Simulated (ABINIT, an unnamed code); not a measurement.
# YbP (Fm-3m): phonons and their coupling to the electrons, part 4 of 6

Wanted: the coupling constant λ of YbP (Fm-3m) at ambient pressure.

ABINIT 10.8.3; DFT PBE, scalar-relativistic, plane waves, PseudoDojo norm-conserving, 4f in core pseudopotentials.

So far. Step 7 (Dispersion): All branches are real along the path. Step 8 (Density of states): At 300 K the heat capacity has reached 92 % of the Dulong-Petit value. The relaxed cell has a = 5.551 Å (conventional setting).

**10. Coupling on the Fermi surface**

The double-delta sum over the Fermi surface is done by tetrahedra, which need no width.

Contents of eph.abi:

```
# electron-phonon driver
optdriver 7
eph_task 1
getwfk_filepath "nscfo_WFK"
getddb_filepath "all_DDB"
getdvdb_filepath "all_DVDB"
ddb_ngqpt 4 4 4
eph_intmeth 2
eph_fsewin 0.15
symdynmat 0
dipdip 0
dipquad 0
quadquad 0
ph_ngqpt 12 12 12
ph_nqshift 1
ph_qshift 0.0 0.0 0.0
ph_intmeth 1
ph_smear 3.0 meV
ph_ndivsm 8
ph_nqpath 3
ph_qpath 
    0.0 0.0 0.0
    0.5 0.0 0.5
    0.625 0.25 0.625
prtphdos 0

# basis, mesh and filling
ecut 19.0
ngkpt 16 16 16
nshiftk 1
shiftk 0.0 0.0 0.0
istwfk *1
occopt 7
tsmear 0.01
nband 14
nstep 100
diemac 1000000.0
prtebands 0
prtgsr 0

# cell and atoms
acell 7.417777994 7.417777994 7.417777994
rprim 
    0.0 0.7071067812 0.7071067812
    0.7071067812 0.0 0.7071067812
    0.7071067812 0.7071067812 0.0
ntypat 2
znucl 70 15
natom 2
typat 1 2
xred 
    0.5 0.5 0.5
    0.0 0.0 0.0
pp_dirpath "./pseudo"
pseudos "Yb.upf, P.upf"
```

On the command line:

```sh
$ mrgdv merge all_DVDB dfpt_gammao_POT1 dfpt_gammao_POT4 dfpt_qo_DS1_POT1 dfpt_qo_DS1_POT2 dfpt_qo_DS1_POT4 dfpt_qo_DS1_POT5 dfpt_qo_DS2_POT1 dfpt_qo_DS2_POT2 dfpt_qo_DS2_POT4 dfpt_qo_DS2_POT5 dfpt_qo_DS3_POT1 dfpt_qo_DS3_POT4 dfpt_qo_DS4_POT1 dfpt_qo_DS4_POT2 dfpt_qo_DS4_POT3 dfpt_qo_DS4_POT4 dfpt_qo_DS4_POT5 dfpt_qo_DS4_POT6 dfpt_qo_DS5_POT1 dfpt_qo_DS5_POT3 dfpt_qo_DS5_POT4 dfpt_qo_DS5_POT6 dfpt_qo_DS6_POT1 dfpt_qo_DS6_POT4 dfpt_qo_DS7_POT1 dfpt_qo_DS7_POT2 dfpt_qo_DS7_POT4 dfpt_qo_DS7_POT5
$ OMP_NUM_THREADS=1 mpirun -n 8 abinit eph.abi > eph.log
```

eph.abo, the main output file:

```text
[banners, grids, parts of the stress and lines that vanish by symmetry left out]
- input  file    -> eph.abi
- output file    -> eph.abo
- root for input  files -> ephi
- root for output files -> epho

 Symmetries : space group Fm -3 m (#225); Bravais cF (face-center cubic)
================================================================================
 Values of the parameters that define the memory need of the present run
     intxc =       0    ionmov =       0      iscf =       7    lmnmax =       8
     lnmax =       8     mgfft =      30  mpssoang =       4    mqgrid =    3001
     natom =       2  nloc_mem =       1    nspden =       1   nspinor =       1
    nsppol =       1      nsym =      48    n1xccc =    2501    ntypat =       2
    occopt =       7   xclevel =       2
-    mband =          14        mffmem =           1         mkmem =          19
       mpw =        1158          nfft =       27000          nkpt =         145
================================================================================
================================================================================

--------------------------------------------------------------------------------
------------- Echo of variables that govern the present computation ------------
--------------------------------------------------------------------------------
-
- outvars: echo of selected default values
-   iomode0 =  0 , fftalg0 =312 , wfoptalg0 =  0
-
- outvars: echo of global parameters not present in the input file
-  max_nthreads =    1
-
 -outvars: echo values of preprocessed input variables --------
            acell      7.4177779940E+00  7.4177779940E+00  7.4177779940E+00 Bohr
              amu      1.73040000E+02  3.09737620E+01
        ddb_ngqpt        4    4    4
           dipdip           0
          dipquad           0
             ecut      1.90000000E+01 Hartree
       eph_fsewin      1.50000000E-01 Hartree
-          fftalg         312
           istwfk        1    0    0    0    0    0    0    0    1    0
                         0    0    0    0    0    0    0    0    0    0
                         0    0    0    0    0    0    0    0    0    0
                         0    0    0    0    0    0    0    0    0    0
                         0    0    0    0    0    0    0    0    0    0
                       outvar_i_n : Printing only first  50 k-points.
              ixc     -101130
              kpt      0.00000000E+00  0.00000000E+00  0.00000000E+00
                       6.25000000E-02  0.00000000E+00  0.00000000E+00
                       1.25000000E-01  0.00000000E+00  0.00000000E+00
                       1.87500000E-01  0.00000000E+00  0.00000000E+00
                       [...]
                       outvar_i_n : Printing only first  50 k-points.
         kptrlatt       16    0    0      0   16    0      0    0   16
          kptrlen      1.18684448E+02
P           mkmem          19
            natom           2
            nband          14
            ngfft          30      30      30
             nkpt         145
            nstep         100
             nsym          48
           ntypat           2
              occ      2.000000  2.000000  2.000000  2.000000  2.000000  2.000000
                       2.000000  2.000000  0.000000  0.000000  0.000000  0.000000
                       0.000000  0.000000
                       2.000000  2.000000  2.000000  2.000000  2.000000  2.000000
                       [...]
                       prtocc : prtvol=0, do not print more k-points.
           occopt           7
        optdriver           7
       ph_intmeth        1
        ph_ndivsm           8
         ph_ngqpt       12   12   12
        ph_nqpath           3
         ph_smear      1.10247967E-04 Hartree
        prtebands           0
           prtgsr           0
         prtphdos           0
         quadquad           0
            rprim      0.0000000000E+00  7.0710678120E-01  7.0710678120E-01
                       7.0710678120E-01  0.0000000000E+00  7.0710678120E-01
                       7.0710678120E-01  7.0710678120E-01  0.0000000000E+00
          spgroup         225
        symdynmat        0
           symrel      1  0  0   0  1  0   0  0  1      -1  0  0   0 -1  0   0  0 -1
                       0 -1  1   0 -1  0   1 -1  0       0  1 -1   0  1  0  -1  1  0
                      -1  0  0  -1  0  1  -1  1  0       1  0  0   1  0 -1   1 -1  0
                       0  1 -1   1  0 -1   0  0 -1       0 -1  1  -1  0  1   0  0  1
                       [...]
            typat      1  2
              wtk        0.00024    0.00195    0.00195    0.00195    0.00195    0.00195
                         0.00195    0.00195    0.00098    0.00146    0.00586    0.00586
                         0.00586    0.00586    0.00586    0.00586    0.00586    0.00586
                         0.00586    0.00586    0.00586    0.00586    0.00586    0.00293
                       [...]
                       outvars : Printing only first  50 k-points.
           xangst      2.7756197309E+00  2.7756197309E+00  2.7756197309E+00
                       0.0000000000E+00  0.0000000000E+00  0.0000000000E+00
            xcart      5.2451611210E+00  5.2451611210E+00  5.2451611210E+00
                       0.0000000000E+00  0.0000000000E+00  0.0000000000E+00
             xred      5.0000000000E-01  5.0000000000E-01  5.0000000000E-01
                       0.0000000000E+00  0.0000000000E+00  0.0000000000E+00
            znucl       70.00000   15.00000

================================================================================

 chkinp: Checking input parameters for consistency.

================================================================================
== DATASET  1 ==================================================================
-   mpi_nproc: 8, omp_nthreads: 1 (-1 if OMP is not activated)

--- !DatasetInfo
iteration_state: {dtset: 1, }
dimensions: {natom: 2, nkpt: 145, mband: 14, nsppol: 1, nspinor: 1, nspden: 1, mpw: 1158, }
cutoff_energies: {ecut:  19.0, pawecutdg:  -1.0, }
electrons: {nelect:   1.60000000E+01, charge:   0.00000000E+00, occopt:   7.00000000E+00, tsmear:   1.00000000E-02, }
meta: {optdriver: 7, eph_task: 1, }
...

 mkfilename: getwfk from: nscfo_WFK

 mkfilename: getddb from: all_DDB

 mkfilename: getdvdb from: all_DVDB

- Reading GS states from WFK file: nscfo_WFK
- Reading DDB from file: all_DDB
- Reading DVDB from file: all_DVDB

  ==== Info on the Cryst% object ====
 Real(R)+Recip(G) space primitive vectors, cartesian coordinates (Bohr,Bohr^-1):
 R(1)=  0.0000000  5.2451611  5.2451611  G(1)= -0.0953260  0.0953260  0.0953260
 R(2)=  5.2451611  0.0000000  5.2451611  G(2)=  0.0953260 -0.0953260  0.0953260
 R(3)=  5.2451611  5.2451611  0.0000000  G(3)=  0.0953260  0.0953260 -0.0953260
 Unit cell volume ucvol=  2.8860676E+02 bohr^3
 Angles (23,13,12)=  6.00000000E+01  6.00000000E+01  6.00000000E+01 degrees
 Time-reversal symmetry is present
 Reduced atomic positions [iatom, xred, symbol]:
    1)    0.5000000  0.5000000  0.5000000  Yb
    2)    0.0000000  0.0000000  0.0000000   P

 DDB file with 8 blocks has been read.
- Cannot find dielectric tensor and Born effective charges in DDB file: all_DDB
 Values initialized with zeros.
- Cannot find quadrupole tensor in DDB file: all_DDB
 Values initialized with zeros.
       Homogeneous q point set in the B.Z.
 Grid q points  :       64
  1)   0.00000000E+00  0.00000000E+00  0.00000000E+00
  2)   2.50000000E-01  0.00000000E+00  0.00000000E+00
  3)   5.00000000E-01  0.00000000E+00  0.00000000E+00
  4)  -2.50000000E-01  0.00000000E+00  0.00000000E+00
  5)   0.00000000E+00  2.50000000E-01  0.00000000E+00
  6)   2.50000000E-01  2.50000000E-01  0.00000000E+00
  7)   5.00000000E-01  2.50000000E-01  0.00000000E+00
  8)  -2.50000000E-01  2.50000000E-01  0.00000000E+00
  9)   0.00000000E+00  5.00000000E-01  0.00000000E+00
 10)   2.50000000E-01  5.00000000E-01  0.00000000E+00
 11)   5.00000000E-01  5.00000000E-01  0.00000000E+00
 12)  -2.50000000E-01  5.00000000E-01  0.00000000E+00
 13)   0.00000000E+00 -2.50000000E-01  0.00000000E+00
 14)   2.50000000E-01 -2.50000000E-01  0.00000000E+00
[...]
58)   2.50000000E-01  5.00000000E-01 -2.50000000E-01
 59)   5.00000000E-01  5.00000000E-01 -2.50000000E-01
 60)  -2.50000000E-01  5.00000000E-01 -2.50000000E-01
 61)   0.00000000E+00 -2.50000000E-01 -2.50000000E-01
 62)   2.50000000E-01 -2.50000000E-01 -2.50000000E-01
 63)   5.00000000E-01 -2.50000000E-01 -2.50000000E-01
 64)  -2.50000000E-01 -2.50000000E-01 -2.50000000E-01

 The interatomic forces have been obtained

--- Pseudopotential description ------------------------------------------------
- pspini: atom type   1  psp file is ./pseudo/Yb.upf

- pspini: atom type   2  psp file is ./pseudo/P.upf

   5.67557437E+02                                ecore*ucvol(ha*bohr**3)
--------------------------------------------------------------------------------

 Linear tetrahedron method.
 Mesh step:  10.0 (meV) with npts: 6999
 From emin: -51.9 to emax:  18.1 (eV)
 Number of k-points in the IBZ: 145
 Fermi level:   6.62681486E+00 (eV)
 Total electron DOS at Fermi level in states/eV:   1.70105662E-01
 Total number of electrons at eF:   16.0

- Writing electron DOS to file: epho_EDOS

 ==== Fermi surface info ====
 FS integration done with tetrahedron method
 Total number of k-points in the full mesh: 4096
 For spin: 1
    Number of BZ k-points close to the Fermi surface: 4096 [100.0 %]
    Maximum number of bands crossing the Fermi level: 8
    min band: 6
    Max band: 13

 q-point =    0.000000E+00    0.000000E+00    0.000000E+00
 Mode number    Frequency (Ha)  Linewidth (Ha)  Lambda(q,n)
    1        0.000000E+00    0.000000E+00    0.000000E+00
    2        0.000000E+00    0.000000E+00    0.000000E+00
    3        0.000000E+00    0.000000E+00    0.000000E+00
    4        1.075409E-03    1.704684E-07    1.013624E-02
    5        1.075409E-03    1.704523E-07    1.013529E-02
    6        1.075409E-03    1.704627E-07    1.013590E-02

 q-point =    2.500000E-01    0.000000E+00    0.000000E+00
 Mode number    Frequency (Ha)  Linewidth (Ha)  Lambda(q,n)
    1        3.190774E-04    0.000000E+00    0.000000E+00
    2        3.190774E-04    0.000000E+00    0.000000E+00
    3        4.796378E-04    0.000000E+00    0.000000E+00
    4        1.126642E-03    0.000000E+00    0.000000E+00
    5        1.126642E-03    0.000000E+00    0.000000E+00
    6        1.387635E-03    0.000000E+00    0.000000E+00

 q-point =    5.000000E-01    0.000000E+00    0.000000E+00
 Mode number    Frequency (Ha)  Linewidth (Ha)  Lambda(q,n)
    1        4.382759E-04    0.000000E+00    0.000000E+00
    2        4.382759E-04    0.000000E+00    0.000000E+00
[...]
q-point =    2.500000E-01    2.500000E-01    0.000000E+00
 Mode number    Frequency (Ha)  Linewidth (Ha)  Lambda(q,n)
[...]
q-point =    5.000000E-01    2.500000E-01    0.000000E+00
 Mode number    Frequency (Ha)  Linewidth (Ha)  Lambda(q,n)
[...]
q-point =   -2.500000E-01    2.500000E-01    0.000000E+00
 Mode number    Frequency (Ha)  Linewidth (Ha)  Lambda(q,n)
[...]
q-point =    5.000000E-01    5.000000E-01    0.000000E+00
 Mode number    Frequency (Ha)  Linewidth (Ha)  Lambda(q,n)
[...]
6        1.312441E-03    3.173739E-07    1.267046E-02

 q-point =   -2.500000E-01    5.000000E-01    2.500000E-01
 Mode number    Frequency (Ha)  Linewidth (Ha)  Lambda(q,n)
    1        4.353672E-04    0.000000E+00    0.000000E+00
    2        4.353672E-04    0.000000E+00    0.000000E+00
    3        5.439288E-04    0.000000E+00    0.000000E+00
    4        1.260727E-03    0.000000E+00    0.000000E+00
    5        1.260727E-03    0.000000E+00    0.000000E+00
    6        1.299266E-03    0.000000E+00    0.000000E+00

 lambda=   0.1277

== END DATASET(S) ==============================================================
================================================================================

 -outvars: echo values of variables after computation
            acell      7.4177779940E+00  7.4177779940E+00  7.4177779940E+00 Bohr
           etotal      0.0000000000E+00
            fcart      0.0000000000E+00  0.0000000000E+00  0.0000000000E+00
           strten      0.0000000000E+00  0.0000000000E+00  0.0000000000E+00
================================================================================
```

This step gave:

| Quantity | Value |
| --- | --- |
| electron-phonon coupling constant | 0.1277 |
| density of states at the Fermi level | 0.1701 states/eV/cell |
| logarithmic mean frequency weighted by the coupling | 323.7 K |

Couplings of single modes at the solved wavevectors; frequencies and widths converted from Hartree. Mode couplings, the first 40 of 45 rows:

```csv
q (fractions),mode,frequency (cm⁻¹),lambda,linewidth (GHz)
0 0 0,4,236,0.0101,1.12
0 0 0,5,236,0.0101,1.12
0 0 0,6,236,0.0101,1.12
0.25 0 0,1,70,0,0
0.25 0 0,2,70,0,0
0.25 0 0,3,105.3,0,0
0.25 0 0,4,247.3,0,0
0.25 0 0,5,247.3,0,0
0.25 0 0,6,304.6,0,0
0.5 0 0,1,96.2,0,0
0.5 0 0,2,96.2,0,0
0.5 0 0,3,155.5,0,0
0.5 0 0,4,256.9,0,0
0.5 0 0,5,256.9,0,0
0.5 0 0,6,317.3,0,0
0.25 0.25 0,1,61.2,0.008,0.06
0.25 0.25 0,2,61.2,0.0081,0.06
0.25 0.25 0,3,111.8,0.0623,1.55
0.25 0.25 0,4,248.3,0.2126,26.04
0.25 0.25 0,5,248.3,0.2184,26.74
0.25 0.25 0,6,294,0.0068,1.17
0.5 0.25 0,1,91.2,0,0
0.5 0.25 0,2,99,0,0
0.5 0.25 0,3,124.8,0,0
0.5 0.25 0,4,254.8,0,0
0.5 0.25 0,5,272.2,0,0
0.5 0.25 0,6,299.4,0,0
-0.25 0.25 0,1,81.9,0,0
-0.25 0.25 0,2,95.5,0,0
-0.25 0.25 0,3,135,0,0
-0.25 0.25 0,4,259.9,0,0
-0.25 0.25 0,5,268.4,0,0
-0.25 0.25 0,6,305.3,0,0
0.5 0.5 0,1,83.4,0.0488,0.67
0.5 0.5 0,2,83.4,0.0477,0.66
0.5 0.5 0,3,104.1,0.0154,0.33
0.5 0.5 0,4,246.9,0.7261,87.93
0.5 0.5 0,5,246.9,0.831,100.6
0.5 0.5 0,6,288,0.0127,2.09
-0.25 0.5 0.25,1,95.6,0,0
```

The run also writes an interpolated α²F; it is smeared by 3 meV, which distorts soft spectra, and is not used here.

λ sums to 0.13 on the q mesh, where the acoustic modes at Γ count as zero; the strongest single coupling, 0.83, is that of mode 5 at q = (0.5 0.5 0) (the Gaussian sums give totals of 0.15 and 0.15).

[end of part 4 of 6]

[Host names and launcher messages were left out of these logs when they were recorded.]

[Logs are printed without paths, hosts, clocks, repeated set-up lines and the standing remarks that a program may print on its own settings, such as how far it seeks lower states.]

[Hosts, paths, dates, database ids (printed as entryN), source tags and the programs' standing remarks are cut or masked in the printed files.]
